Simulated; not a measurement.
# Charge state 0 of O_S in ZnS (F-43m), part 2 of 2

Aim: the structure, spin and electronic states of O_S in ZnS (F-43m) with charge 0. The model is a cell of 54 host atoms with 1 S taken out and 1 O put in.

Plane-wave PAW DFT, r2SCAN; relaxation and single points of a defect supercell.

So far: Starting point; Relaxation, r2SCAN.

## Step 3: Single point on the relaxed structure

Level of this step: plane-wave PAW DFT, r2SCAN; single point of a neutral defect supercell on the structure relaxed with r2SCAN; PAW set soft_1.

The relaxed structure is kept and the sampling changed to a 2×2×2 shifted mesh. This run also reports how far each state near the gap is spread.

The sampling is now a 2×2×2 shifted mesh.

The input, q0.point/input.yaml:

```yaml
crystal:
  checkpoint: "../q0.relax.run"
  host: checkpoint
basis:
  ecutwfc: 500
  xc_grid: 2
hamiltonian:
  xc: r2scan
  pseudopotentials: { kind: paw, paw: { folder: soft_1 } }
kpoints:
  mp_grid: { grid: [2, 2, 2], shift: [0.5, 0.5, 0.5] }
scf:
  occupations: { method: fermi_dirac, width: 0.01 }
  max_iter: 100
output:
  forces: true
  eigenvalues: true
  charged_corrections:
    epsilon: 6.09
    static_epsilon: 9.21
    defect_position: [0.25, 0.583333, 0.583333]
  eigenstates: { localisation: true }
  populations: true
  band_densities: [{ bands: [v1, v1] }, { bands: [c1, c1] }]
  write_density: true
  write_potential: true
  volumetric_format: npy
checkpoint:
  read: "../q0.relax.run"
  write: "../q0.point.run"
  compress: false
  write_wavefunctions: false
  write_every: 100000
```

The run is started by

```bash
$ dft run input.yaml --threads 4 --pin off --max-ram 15073MiB --backend cpu --events-out ev --progress --plain --runs-dir out
```

Numbers of over 12 decimals in the logs are rounded to 6 here.

What it wrote:

```text
[...]
crystal.checkpoint: the structure is that of <dir>, a `relax` run, at its step 6: its result, under r2scan at a charge of 0 e; 54 atoms read, 0 with a starting moment; crystal.structure_sha256 for this input is
[...]
Crystal: 54 atoms, lattice volume = 1057.178 Å³
Basis set: ecut = 500 eV, 26813 PW (Γ), exchange–correlation on 180×180×180 points (8 copies of the dense FFT grid, shifted against one another)
Bands: 297, of which v1, the nominal top of the filled ones, is band 243 counted from 1 (242 counted from 0)
Symmetry: 1 space group operations
[...]
k-points: 4 of 8 (time reversal used)
[...]
Stability of the state it starts from, as read at its close in the unpolarized treatment: not read negative (Ritz values of 1 − χ₀K, real part plus size of imaginary part, from 0.91 to 1.6, by its mixing steps under no symmetry)
[...]
SCF iter   8: F=-113963.867066 eV  HF=-113963.867066 eV  |F-HF|=1.57e-9  |Δ(HF+E_count)|=   2.12e-7  Δρ=1.95e-6  dr2=3.77e-8  dr2_τ=6.06e-10  ethr=2.06e-11  ⟨swp⟩=19.0  Hψ=12080  notcnv=0
SCF 1 converged in 8 iterations: F = -113963.867066 eV  dr2 = 3.77e-8
[...]
SCF converged after 8 iterations
Free energy (F): -113963.867066 eV
[...]
Internal energy: -113963.867066 eV  (E = F + TS)
E sigma→0 (E₀):  -113963.867066 eV
Fermi energy:    6.681132 eV
[...]
--- Forces (eV/Å), atoms counted from 1 ---
  atom   1  Zn     0.02519798     0.02751218     0.02655246
  atom   2  S     -0.02674615    -0.02422315    -0.02493056
  [... 1 atom left out ...]
  atom   4  S     -0.02530598    -0.02820516    -0.02673706
  [... 3 atoms left out ...]
  atom   8  S     -0.02263050    -0.02374659    -0.02712173
  [... 1 atom left out ...]
  atom  10  O     -0.02680206    -0.02517597    -0.03080271
  [... 3 atoms left out ...]
  atom  14  S     -0.01727605    -0.02159141    -0.02522489
  [... 2 atoms left out ...]
  atom  17  Zn     0.01508067     0.02417485     0.02666681
  [... 11 atoms left out ...]
  atom  29  Zn     0.02695244     0.01628929     0.02798200
  [... 3 atoms left out ...]
  atom  33  Zn     0.02610145     0.02564039     0.01434809
  [... 1 atom left out ...]
  atom  35  Zn     0.01400286     0.01508959     0.01576961
  [... 10 atoms left out ...]
  atom  46  S     -0.02668808    -0.02487267    -0.02310262
  [... 5 atoms left out ...]
  atom  52  S     -0.02642950    -0.02257910    -0.01874131
  [... 2 atoms left out ...]
  max |Σ_I F_I| component: 4.32e-4 eV/Å
--- Band table (eV) ---
[...]
[... further k-points left out ...]
--- Löwdin populations: 54 sites ---
  site symbol       q [e]
     0     Zn     10.6755
     1      S      7.1323
  [... 1 atom left out ...]
     3      S      7.1335
  [... 3 atoms left out ...]
     7      S      7.1335
  [... 1 atom left out ...]
     9      O      7.2725
  [... 3 atoms left out ...]
    13      S      7.1334
  [... 2 atoms left out ...]
    16     Zn     10.6537
  [... 11 atoms left out ...]
    28     Zn     10.6536
  [... 3 atoms left out ...]
    32     Zn     10.6536
  [... 1 atom left out ...]
    34     Zn     10.6526
  [... 10 atoms left out ...]
    45      S      7.1335
  [... 5 atoms left out ...]
    51      S      7.1334
  [... 2 atoms left out ...]
  spilling = 0.010379 (of n_electrons = 486.000000)
--- Band densities, each state counted as filled ---
  window                                       electrons  max residual (eV)  cut levels
  bands: [v1, v1]                               2.000000             1.4e-9           1
  bands: [c1, c1]                               2.000000             2.1e-4           0
```

The job ended after 2.7 min (4 threads of Arm Neoverse V2, shared host; peak memory 7.1 GiB).

Under r2SCAN at a 2×2×2 shifted mesh the largest force component on this structure is 0.03 eV/Å.

States next to the filling edge at the first k-point, on the run's own zero (eigenstates.tsv). The participation number counts the atoms that a state is spread over, of 54; bands count from 0.

```tsv
spin	band	energy (eV)	occupation	participation	largest share on	share
both	237	4.809	2.00	34.7	S26	0.05
both	238	4.890	2.00	40.9	S38	0.04
both	239	4.991	2.00	39.1	S22	0.04
both	240	4.991	2.00	39.1	S26	0.04
both	241	5.386	2.00	38.9	S20	0.04
both	242	5.386	2.00	38.9	S42	0.04
both	243	7.970	0.00	21.6	O10	0.10
both	244	9.017	0.00	48.5	Zn37	0.03
both	245	9.435	0.00	41.7	Zn23	0.04
both	246	9.493	0.00	35.9	Zn35	0.08
both	247	9.702	0.00	48.5	Zn17	0.03
```

Under r2SCAN at the first k-point of a 2×2×2 shifted mesh, the highest filled state is spread over 39 of 54 atoms, and the lowest empty one, 2.58 eV above it, is spread over 22 of 54 atoms.

Löwdin populations of the atoms near the centre, and their excess over far atoms of the same element, which can also hold differences between inequivalent host sites (the log counts sites from 0):

```tsv
atom	distance from the centre (Å)	electrons	excess
O10	0.01	7.272	-
Zn33	2.07	10.654	-0.024
Zn17	2.07	10.654	-0.024
Zn35	2.07	10.653	-0.025
Zn29	2.08	10.654	-0.024
S8	3.75	7.134	-0.001
S46	3.75	7.133	-0.001
S14	3.75	7.133	-0.001
```

Smooth density of the highest filled band in the ac plane at fractional y = 0.583, through the centre, with atoms of S and O within 0.45 Å of it.

Values in units of 1e-2 Å⁻³, 13 rows by 16 columns, each cell a mean:
```
0.1 0.1 0.6 0.9 0.1 0.1 0.0 0.2 0.9 0.4 0.2 0.0 0.1 0.4 0.4 0.2
0.3 0.0 0.1 0.2 0.6 0.7 0.1 0.0 0.2 0.5 0.9 0.2 0.0 0.1 0.3 0.6
0.2 0.0 0.0 0.0 0.2 0.4 0.1 0.0 0.0 0.1 0.4 0.2 0.0 0.0 0.1 0.3
0.1 0.0 0.0 0.0 0.0 0.1 0.0 0.1 0.2 0.0 0.0 0.1 0.1 0.2 0.1 0.0
0.0 0.1 0.1 0.4 0.1 0.0 0.0 0.3 1.0 0.4 0.0 0.0 0.1 0.7 0.9 0.1
0.2 0.0 0.0 0.3 0.8 0.1 0.0 0.1 0.2 0.4 0.5 0.1 0.0 0.1 0.2 0.6
0.4 0.0 0.0 0.0 0.1 0.1 0.0 0.0 0.0 0.5 0.7 0.2 0.0 0.0 0.2 0.8
0.1 0.0 0.1 0.0 0.0 0.1 0.0 0.1 0.0 0.0 0.1 0.1 0.0 0.1 0.0 0.1
0.1 0.1 0.5 0.6 0.1 0.0 0.0 0.2 0.5 0.2 0.1 0.1 0.2 0.7 0.5 0.1
0.1 0.0 0.3 0.7 0.3 0.4 0.0 0.1 0.5 0.2 0.3 0.0 0.1 0.6 0.4 0.4
0.4 0.0 0.0 0.1 0.5 0.7 0.1 0.0 0.1 0.4 0.5 0.1 0.0 0.0 0.3 1.0
0.2 0.0 0.0 0.0 0.0 0.1 0.0 0.0 0.0 0.0 0.1 0.0 0.0 0.0 0.0 0.2
0.1 0.1 0.3 0.2 0.0 0.1 0.1 0.2 0.4 0.1 0.1 0.1 0.1 0.2 0.1 0.0
```
Columns run along a (11.4 Å), rows up along c (11.4 Å). Atoms in or near the plane, at fractional coordinates: S at (0.25, 0.26), O at (0.25, 0.58), S at (0.25, 0.91), S at (0.58, 0.26), S at (0.58, 0.58), S at (0.58, 0.92), S at (0.92, 0.25), S at (0.92, 0.58), S at (0.92, 0.91).

Smooth density of the lowest empty band in the ac plane at fractional y = 0.583, through the centre, with atoms of S and O within 0.45 Å of it.

Values in Å⁻³, 13 rows by 16 columns, each cell a mean:
```
0.00 0.00 0.00 0.01 0.01 0.00 0.00 0.00 0.00 0.00 0.00 0.00 0.00 0.01 0.01 0.00
0.00 0.00 0.00 0.01 0.01 0.01 0.00 0.00 0.00 0.00 0.00 0.00 0.00 0.00 0.01 0.01
0.00 0.01 0.01 0.01 0.01 0.00 0.00 0.00 0.00 0.00 0.00 0.00 0.00 0.00 0.00 0.00
0.01 0.02 0.01 0.01 0.02 0.01 0.00 0.00 0.00 0.00 0.00 0.00 0.00 0.00 0.00 0.00
0.01 0.03 0.01 0.03 0.02 0.02 0.02 0.00 0.01 0.01 0.01 0.01 0.01 0.00 0.01 0.01
0.00 0.02 0.01 0.06 0.12 0.01 0.02 0.01 0.01 0.01 0.01 0.01 0.01 0.01 0.01 0.01
0.00 0.00 0.01 0.01 0.01 0.01 0.01 0.01 0.00 0.00 0.00 0.00 0.00 0.00 0.00 0.00
0.00 0.00 0.00 0.01 0.02 0.02 0.02 0.01 0.00 0.00 0.00 0.00 0.00 0.00 0.00 0.00
0.00 0.00 0.00 0.01 0.01 0.01 0.01 0.00 0.01 0.00 0.00 0.00 0.00 0.00 0.00 0.00
0.00 0.00 0.00 0.01 0.01 0.01 0.00 0.00 0.01 0.01 0.00 0.00 0.00 0.00 0.00 0.00
0.00 0.00 0.00 0.01 0.01 0.00 0.00 0.00 0.00 0.00 0.01 0.00 0.00 0.00 0.00 0.00
0.00 0.00 0.00 0.01 0.01 0.01 0.00 0.00 0.00 0.00 0.01 0.01 0.00 0.00 0.00 0.00
0.00 0.00 0.00 0.01 0.01 0.01 0.00 0.00 0.00 0.00 0.00 0.01 0.01 0.01 0.00 0.00
```
Columns run along a (11.4 Å), rows up along c (11.4 Å). Atoms in or near the plane, at fractional coordinates: S at (0.25, 0.26), O at (0.25, 0.58), S at (0.25, 0.91), S at (0.58, 0.26), S at (0.58, 0.58), S at (0.58, 0.92), S at (0.92, 0.25), S at (0.92, 0.58), S at (0.92, 0.91).

Electrostatic potential energy in the ac plane at fractional y = 0.583, through the centre, with atoms of S and O within 0.45 Å of it. With pseudopotentials it is smooth inside the atoms' cores, unlike the true potential.

Ten even steps from '0' (-35 eV) to '9' (11 eV), each cell a mean:
```
87788621368877884013787788841258
89999610116899985011279999830103
69999850102899998300058999972000
69999996324899999863368999998423
89999999888999999998889999999988
88899999988899999999878999999998
54589999864479999999755789999998
52258999973247987778864579877788
86458853587547883014787788830147
88889940038888984010289999840102
69999983016999997300069999973000
79999999768999999853379999998533
89999999988899999998889999999988
78999999864579999999878999999988
45799999973247999999754789999986
54588866787447887678864578877888
87788610158888883003787788730148
89999710105899984010279999830103
79999961002899998300069999972000
79999998545899999864479999998534
89999999988999999998889999999988
88999999987889999999878999999988
45799999985468999999754789999986
54589878887447888778864579887887
```
Columns run along a (11.4 Å; values clipped at the 3rd and 97th percentile), rows up along c (11.4 Å). Atoms in or near the plane, at fractional coordinates: S at (0.25, 0.26), O at (0.25, 0.58), S at (0.25, 0.91), S at (0.58, 0.26), S at (0.58, 0.58), S at (0.58, 0.92), S at (0.92, 0.25), S at (0.92, 0.58), S at (0.92, 0.91).

From the caveats of place-levels on the r2SCAN run of this state at a 2×2×2 shifted mesh, each cut to its opening words:

- charge 0: its alignment with the host at atomic sites is doubtful: the mean over the far sites moves by -0.0607 eV from their farther parts to their nearer, more than [...]

## Step 4: What came out

- charge: 0
- total moment: none, the run has no spin polarisation
- energy gained in the first finished relaxation of this state as set up: 1.32 eV, from the randomly displaced start
- largest displacement from the ideal sites: 0.27 Å
- neighbours of O10: Zn 2.06, Zn 2.07, Zn 2.07, Zn 2.07, S 3.75, S 3.75, S 3.75, S 3.76, S 3.76, S 3.76, S 3.76, S 3.76, S 3.76, S 3.76 Å
- move of O10 off its site: 0.01 Å
- highest filled state at the first k-point: spread over 39 of 54 atoms
- lowest empty state at the first k-point: 2.58 eV above it, spread over 22 of 54 atoms

**Reading.** At charge 0 the cell relaxes by 1.32 eV from its start (a figure that depends in part on that start) in its first finished relaxation; after the last one (r2SCAN) atoms stand up to 0.27 Å from the ideal sites; at the first k-point the highest filled state is spread over 39 of 54 atoms and the lowest empty one lies 2.58 eV above it. place-levels (r2SCAN) holds charge 0 at 0 μB, and puts (+1/0) at 0.00 eV (with band filling) and (0/−1) at 2.71 eV (with band filling) above the valence top, with a gap of 2.70 eV. The energy fell by 1.325 eV from the randomly displaced start; against the sites as typed, Zn35 ends farthest off, by 0.27 Å, once the mean shift is taken out. What this leaves open: r2SCAN makes the gap too small and tends to spread out bound carriers.

[Logs are printed without paths, hosts, clocks, repeated set-up lines and the standing remarks that a program may print on its own settings, such as how far it seeks lower states.]

[Hosts, paths, dates, database ids (printed as entryN), source tags and the programs' standing remarks are cut or masked in the printed files.]

[A defect's name tells the site on which it was built; relaxed atoms can leave that site.]

[For some hosts the program warned that the k-mesh of the response run may be too coarse for force constants and the static dielectric constant; such warnings are not shown here.]
